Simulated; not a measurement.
# One crystal, many levels of theory: Sr2TaGaO6 (I4/m), part 2 of 2

What gap does each level of theory give for Sr2TaGaO6 (I4/m), and in what time?

Density functionals, hybrids and G0W0, plane waves, PAW. Known limits of the many-body steps: finite bands, screening cutoff and k mesh; no spin-orbit coupling in G0W0; d shells not analysed.

So far. Step 4 (HSE06 on the 4×4×4 mesh): Over mesh and listed points the gap is 5.645 eV, direct, at k = Γ. HSE06 against LDA: 5.645 − 3.980 = +1.665 eV. The runs also differ in mesh (6×6×6 and 4×4×4), so how much of this comes from the functional alone is not known. Step 5 (HSE06+SOC on the 4×4×4 mesh): Over mesh and listed points the gap is 5.547 eV, direct, at k = Γ.

In doubt: masses and optical values from hybrid runs of this build are listed as unsure (steps 7, 8), which bears on the screening that GW takes from such a start.

**6. G0W0@LDA, 4×4×4 mesh, 2063 empty bands, screening to 380 eV, hard PAW files**

G0W0 replaces the xc potential by a self-energy built once from the orbitals of the start. Levels are corrected in the window of bands that the input names, at points of the mesh.

This step: G0W0 on LDA, plane waves, PAW.

File input.yaml:

```yaml
crystal:
  lattice:
    - [-2.787695, 2.787695, 3.94745]
    - [2.787695, -2.787695, 3.94745]
    - [2.787695, 2.787695, -3.94745]
  atoms:
    - { symbol: Sr, position: [0.75, 0.25, 0.5] }
    - { symbol: Sr, position: [0.25, 0.75, 0.5] }
    - { symbol: Ta, position: [0.5, 0.5, 0.0] }
    - { symbol: Ga, position: [0.0, 0.0, 0.0] }
    - { symbol: O, position: [0.2499, 0.2499, 0.0] }
    - { symbol: O, position: [0.7501, 0.7501, 0.0] }
    - { symbol: O, position: [0.2327, 0.2671, 0.4998] }
    - { symbol: O, position: [0.2671, 0.7673, 0.0344] }
    - { symbol: O, position: [0.7673, 0.7329, 0.5002] }
    - { symbol: O, position: [0.7329, 0.2327, 0.9656] }
kpoints:
  mp_grid: { grid: [4, 4, 4] }
hamiltonian:
  xc: lda
  pseudopotentials: { kind: paw, source: dft }
scf:
  occupations: { method: fixed }
gw:
  n_empty_bands: 2063
  ecut_chi: 380
  qp_bands: [v3, c3]
  qp_kpoints: band_edges
  screening: { model: contour_deformation }
```

The run is started by

```sh
$ dft run input.yaml --threads 4 --pin off --max-ram 138240MiB --backend cuda --events-out ev --progress --plain --runs-dir out --devices 1 --max-vram 26GiB
```

Numbers of over 12 decimals in the logs are rounded to 6 here.

The log of the run:

```text
GPUs: using 1 of 1 available (devices: 1).
[...]
GPU FFT provider: cuFFT
GPU libraries: cuBLAS 13.8.2, cuFFT 12.4.0, cuSOLVER 12.3.4
Crystal: 10 atoms, lattice volume = 122.706 Å³
Basis set: ecut = 1020 eV, 9185 PW (Γ)
Bands: 63, of which v1, the nominal top of the filled ones, is band 52 counted from 1 (51 counted from 0)
Symmetry: 8 space group operations
[...]
k-points: 14 of 64
[...]
1    51      9.9971   -25.6994     4.0254   -20.6097  0.7488     8.9168     8.9328  root
[...]
13    52     10.4467   -25.9264     3.9884   -20.8883  0.7489     9.3824     9.3971  root
    13    53     14.7122   -13.2561    -5.1750   -19.4080  0.7992    15.6989    15.6891  root
    13    54     15.6844   -14.6029    -4.9946   -20.7050  0.8116    16.8021    16.7919  root
    13    55     15.7422   -15.4803    -5.2192   -21.6737  0.7739    16.7281    16.7164  root
[key lines of the parts left out:]
SCF converged after 10 iterations
Free energy (F): -35103.947592 eV
Fermi energy:    10.537762 eV
```

The job ended after 8.5 min (1 × NVIDIA H100 80GB HBM3 (shared by 3 runs) with 4 threads of AMD EPYC 7R13 (Zen 3), shared host; peak memory 15 GiB).

This step gave:

```yaml
bands_summed: 2115
rpa_eps_infinity_on_this_mesh_eigenvalues: 4.424, 4.424, 4.440
plane_waves_in_the_screening_matrix: 2085
g0w0_gap_over_the_corrected_points: 5.977 eV
k_of_the_valence_top: 0, 0, 0
k_of_the_conduction_bottom: 0, 0, 0
starting_gap_on_the_mesh: 3.978 eV
z_at_the_valence_top: 0.7487
z_at_the_conduction_bottom: 0.8024
least_direct_g0w0_gap_over_the_corrected_points: 5.977 eV
```

Over all 14 irreducible mesh points the G0W0 gap is 5.977 eV, direct, at k = Γ. The LDA gap of this run on the mesh is 3.978 eV. The two states that bound the G0W0 gap lie that far apart at the start, so the correction of the gap is 5.977 − 3.978 = +1.999 eV.

**7. G0W0@HSE06, 4×4×4 mesh, 729 empty bands, screening to 190 eV, hard PAW files**

This step: G0W0 on HSE06, plane waves, PAW.

Edit input.yaml of step 6 so:

```diff
@@ -19,3 +19,3 @@
 hamiltonian:
-  xc: lda
+  xc: hse06
   pseudopotentials: { kind: paw, source: dft }
@@ -24,4 +24,4 @@
 gw:
-  n_empty_bands: 2063
-  ecut_chi: 380
+  n_empty_bands: 729
+  ecut_chi: 190.0
   qp_bands: [v3, c3]
```

The log of the run:

```text
GPUs: using 1 of 1 available (devices: 1).
[...]
GPU FFT provider: cuFFT
GPU libraries: cuBLAS 13.8.2, cuFFT 12.4.0, cuSOLVER 12.3.4
Crystal: 10 atoms, lattice volume = 122.706 Å³
Basis set: ecut = 1020 eV, 9185 PW (Γ)
Bands: 63, of which v1, the nominal top of the filled ones, is band 52 counted from 1 (51 counted from 0)
Symmetry: 8 space group operations
[...]
k-points: 14 of 64
[...]
1    50      9.2397   -25.8400     3.9232   -21.6705  0.7891     8.9928     8.9933  root
     1    51      9.2522   -25.8714     3.9249   -21.7010  0.7891     9.0062     9.0067  root
[...]
13    52      9.7233   -26.0660     3.9147   -21.9326  0.7890     9.5042     9.5046  root
    13    53     15.6919   -12.8552    -4.6660   -18.0508  0.8307    16.2235    16.2215  root
    13    54     16.7559   -14.9721    -4.6503   -20.2759  0.8119    17.4129    17.4094  root
    13    55     16.7559   -14.9721    -4.6503   -20.2759  0.8119    17.4129    17.4094  root
[key lines of the parts left out:]
Free energy (F): -35707.472234 eV
Fermi energy:    9.812818 eV
```

It took 5.3 min on 1 × NVIDIA H100 80GB HBM3 (shared by 3 runs) with 4 threads; peak memory 5.3 GiB; 9.9 min of CPU time.

This step gave:

* bands summed: 781
* RPA ε∞ on this mesh (eigenvalues): 3.506, 3.506, 3.516
* plane waves in the screening matrix: 725
* G0W0 gap over the corrected points: 6.407 eV
* k of the valence top: 0, 0, 0
* k of the conduction bottom: 0, 0, 0
* starting gap on the mesh: 5.649 eV
* Z at the valence top: 0.7889
* Z at the conduction bottom: 0.8342
* least direct G0W0 gap over the corrected points: 6.407 eV

Over all 14 irreducible mesh points the G0W0 gap is 6.407 eV, direct, at k = Γ. The HSE06 gap of this run on the mesh is 5.649 eV. The two states that bound the G0W0 gap lie that far apart at the start, so the correction of the gap is 6.407 − 5.649 = +0.758 eV. G0W0@HSE06 against G0W0@LDA with 781 bands (a further run, in the table below): 6.407 − 5.855 = +0.552 eV, with the same mesh, files and cutoffs, and both edges at the same k points.

**8. G0W0@PBE0, 4×4×4 mesh, 729 empty bands, screening to 190 eV, hard PAW files**

This step: G0W0 on PBE0, plane waves, PAW.

Edit input.yaml of step 7 so:

```diff
@@ -19,3 +19,3 @@
 hamiltonian:
-  xc: hse06
+  xc: pbe0
   pseudopotentials: { kind: paw, source: dft }
```

The log of the run:

```text
GPUs: using 1 of 1 available (devices: 1).
[...]
GPU FFT provider: cuFFT
GPU libraries: cuBLAS 13.8.2, cuFFT 12.4.0, cuSOLVER 12.3.4
Crystal: 10 atoms, lattice volume = 122.706 Å³
Basis set: ecut = 1020 eV, 9185 PW (Γ)
Bands: 63, of which v1, the nominal top of the filled ones, is band 52 counted from 1 (51 counted from 0)
Symmetry: 8 space group operations
[...]
k-points: 14 of 64
[...]
1    50      8.8420   -25.8550     3.7871   -22.0892  0.7997     8.8633     8.8633  root
     1    51      8.8547   -25.8847     3.7889   -22.1177  0.7997     8.8767     8.8767  root
[...]
13    52      9.3242   -26.0712     3.7815   -22.3433  0.7994     9.3777     9.3777  root
    13    53     16.0669   -12.8276    -4.5531   -17.6284  0.8397    16.3150    16.3145  root
    13    54     17.1484   -14.9550    -4.5293   -19.8502  0.8222    17.5153    17.5143  root
    13    55     17.1484   -14.9550    -4.5293   -19.8502  0.8222    17.5153    17.5143  root
[key lines of the parts left out:]
Free energy (F): -35705.268733 eV
Fermi energy:    9.418476 eV
```

It took 4.7 min on 1 × NVIDIA H100 80GB HBM3 (shared by 3 runs) with 4 threads; peak memory 5.3 GiB; 8.8 min of CPU time.

This step gave:

```yaml
bands_summed: 781
rpa_eps_infinity_on_this_mesh_eigenvalues: 3.345, 3.345, 3.355
plane_waves_in_the_screening_matrix: 725
g0w0_gap_over_the_corrected_points: 6.622 eV
k_of_the_valence_top: 0, 0, 0
k_of_the_conduction_bottom: 0, 0, 0
starting_gap_on_the_mesh: 6.417 eV
z_at_the_valence_top: 0.7992
z_at_the_conduction_bottom: 0.8430
least_direct_g0w0_gap_over_the_corrected_points: 6.622 eV
```

Over all 14 irreducible mesh points the G0W0 gap is 6.622 eV, direct, at k = Γ. The PBE0 gap of this run on the mesh is 6.417 eV. The two states that bound the G0W0 gap lie that far apart at the start, so the correction of the gap is 6.622 − 6.417 = +0.205 eV. G0W0@PBE0 against G0W0@HSE06 with 781 bands: 6.622 − 6.407 = +0.215 eV, with the same mesh, files and cutoffs, and both edges at the same k points.

**9. All levels together**

Each gap is the least one over the points named; times are wall times on shared hosts, not benchmarks. A G0W0 time includes the run's own self-consistent start. Runs with listed points see these and the mesh alone, so an edge that moves elsewhere is missed. Rows marked * are further runs, not shown as steps, whose inputs differ from the G0W0 step on the same start in the columns given; solver thresholds can differ too.

```tsv
level	mesh	files, cutoff	bands summed, screening	points	gap (eV)	valence top	conduction bottom	least direct gap (eV)	time
LDA	6×6×6	soft_1 PAW, 420 eV	-	mesh and path	3.980	Γ	Γ	3.980	11 s
LDA+SOC	6×6×6	soft_1 PAW, 420 eV	-	mesh and listed points	3.876	Γ	Γ	3.876	8.8 s
HSE06	4×4×4	soft_1 PAW, 420 eV	-	mesh and listed points	5.645	Γ	Γ	5.645	23 s
HSE06+SOC	4×4×4	soft_1 PAW, 420 eV	-	mesh and listed points	5.547	Γ	Γ	5.547	79 s
G0W0@LDA*	4×4×4	hard PAW, 1020 eV	373, 110 eV	all 14 irreducible mesh points	5.751	Γ	Γ	5.751	53 s
G0W0@LDA*	4×4×4	hard PAW, 1020 eV	781, 190 eV	all 14 irreducible mesh points	5.855	Γ	Γ	5.855	84 s
G0W0@LDA*	4×4×4	hard PAW, 1020 eV	1288, 270 eV	all 14 irreducible mesh points	5.924	Γ	Γ	5.924	3.2 min
G0W0@LDA	4×4×4	hard PAW, 1020 eV	2115, 380 eV	all 14 irreducible mesh points	5.977	Γ	Γ	5.977	8.5 min
G0W0@LDA*	6×6×6	hard PAW, 1020 eV	373, 110 eV	all 36 irreducible mesh points	5.751	Γ	Γ	5.751	7.2 min
G0W0@HSE06	4×4×4	hard PAW, 1020 eV	781, 190 eV	all 14 irreducible mesh points	6.407	Γ	Γ	6.407	5.3 min
G0W0@PBE0	4×4×4	hard PAW, 1020 eV	781, 190 eV	all 14 irreducible mesh points	6.622	Γ	Γ	6.622	4.7 min
```

**10. Results**

| Property | Result |
| --- | --- |
| LDA, over mesh and path | 3.980 eV |
| LDA+SOC, over mesh and listed points | 3.876 eV |
| HSE06, over mesh and listed points | 5.645 eV |
| HSE06+SOC, over mesh and listed points | 5.547 eV |
| G0W0@LDA (2115 bands, 4×4×4), over all 14 irreducible mesh points | 5.977 eV |
| G0W0@HSE06, over all 14 irreducible mesh points | 6.407 eV |
| G0W0@PBE0, over all 14 irreducible mesh points | 6.622 eV |
| known limits | finite bands, screening cutoff and k mesh; no spin-orbit coupling in G0W0; d shells not analysed |

**Reading.** The rows run from 3.876 eV (LDA+SOC) to 6.622 eV (G0W0@PBE0). They differ in mesh, files, plane-wave cutoff, bands and screening cutoff of G0W0 and the points over which the gap was sought as well as in level, so only pairs that share these are like for like. LDA+SOC against LDA: 3.876 − 3.980 = −0.104 eV, with the same mesh, set of files (read in its fully relativistic form for the spin-orbit run) and cutoff, and both edges at the same k points. The spin-orbit run sees mesh and listed points alone, so its gap is an upper bound: the coupling can move an edge off these points, and the change over the zone, its sign included where it is small, is not known. HSE06+SOC against HSE06: 5.547 − 5.645 = −0.098 eV, with the same mesh, set of files (read in its fully relativistic form for the spin-orbit run) and cutoff, and both edges at the same k points. The spin-orbit run sees mesh and listed points alone, so its gap is an upper bound: the coupling can move an edge off these points, and the change over the zone, its sign included where it is small, is not known. G0W0@HSE06 against G0W0@LDA with 781 bands: 6.407 − 5.855 = +0.552 eV, with the same mesh, files and cutoffs, and both edges at the same k points. G0W0@PBE0 against G0W0@HSE06 with 781 bands: 6.622 − 6.407 = +0.215 eV, with the same mesh, files and cutoffs, and both edges at the same k points. G0W0@LDA (2115 bands, 4×4×4) moves the gap of its own start on the mesh by 5.977 − 3.978 = +1.999 eV, between the same two levels. Both edges that LDA shows over mesh and path lie at k points where levels were corrected. Levels at other points were not corrected, so a lower G0W0 gap elsewhere in the zone is not ruled out. G0W0@HSE06 moves the gap of its own start on the mesh by 6.407 − 5.649 = +0.758 eV, between the same two levels. Both edges that HSE06 shows over mesh and listed points lie at k points where levels were corrected. Levels at other points were not corrected, so a lower G0W0 gap elsewhere in the zone is not ruled out. G0W0@PBE0 moves the gap of its own start on the mesh by 6.622 − 6.417 = +0.205 eV, between the same two levels. No PBE0 run over points off the mesh is shown, so for G0W0@PBE0 the gap over the whole zone is not known. What spin-orbit coupling does to the G0W0 levels was not computed, so no sum with the G0W0 gap is formed. For G0W0@LDA: from 373 bands and 110 eV to 2115 bands and 380 eV the gap moves by 5.977 − 5.751 = +0.226 eV (rung by rung 5.751, 5.855, 5.924, 5.977 eV); bands and screening cutoff rise together, so their parts are not told apart. A line in one over the bands through the two highest rungs gives 5.977 + (5.977 − 5.924) × 1288 / (2115 − 1288) = 6.060 eV, and through the pair below 5.924 + (5.924 − 5.855) × 781 / (1288 − 781) = 6.030 eV. From the gaps as printed the two differ by 0.030 eV, at the edge of the 0.030 eV asked, so no limit is taken and it is not known. The other G0W0 rows are shown at one basis each (781 bands), so their distance from the limit is not known here. With the 6×6×6 mesh in place of the 4×4×4 mesh and all else as in the G0W0@LDA row with 373 bands, the gap differs by 5.751 − 5.751 = +0.000 eV, and that of the start by 3.978 − 3.978 = +0.000 eV. The G0W0 runs are scalar-relativistic. One-shot GW is known to converge slowly in bands for compounds with shallow d shells. The cell holds Ga; the filling of the d shell and its place against the gap were not analysed here. G0W0 is shown with one set of atomic data (hard PAW), so the error from the files is not known here.

[Paths, hosts, dates, memory and timing lines, banners, echoed tables and standing remarks are left out of the program output.]

[Logs are printed without paths, hosts, clocks, repeated set-up lines and the standing remarks that a program may print on its own settings, such as how far it seeks lower states.]

[Runs of the session that timed out or met a known fault of the program may be left out.]

[Cells called generated may have been cut or substituted from an entry of the Crystallography Open Database or the Materials Project.]

[Hosts, paths, dates, database ids (printed as entryN), source tags and the programs' standing remarks are cut or masked in the printed files.]

[Where an RPA ε∞ is given, it is that of the G0W0 mesh and is not shown converged in it. Names of k-points follow the symmetry that the program found, which can be lower than the space group named. Band edges on a path are those of the sampled points; other points can move an edge, and change direct to indirect where valleys lie close.]

[Hybrid gaps are those of their k-mesh and are not shown converged in it.]
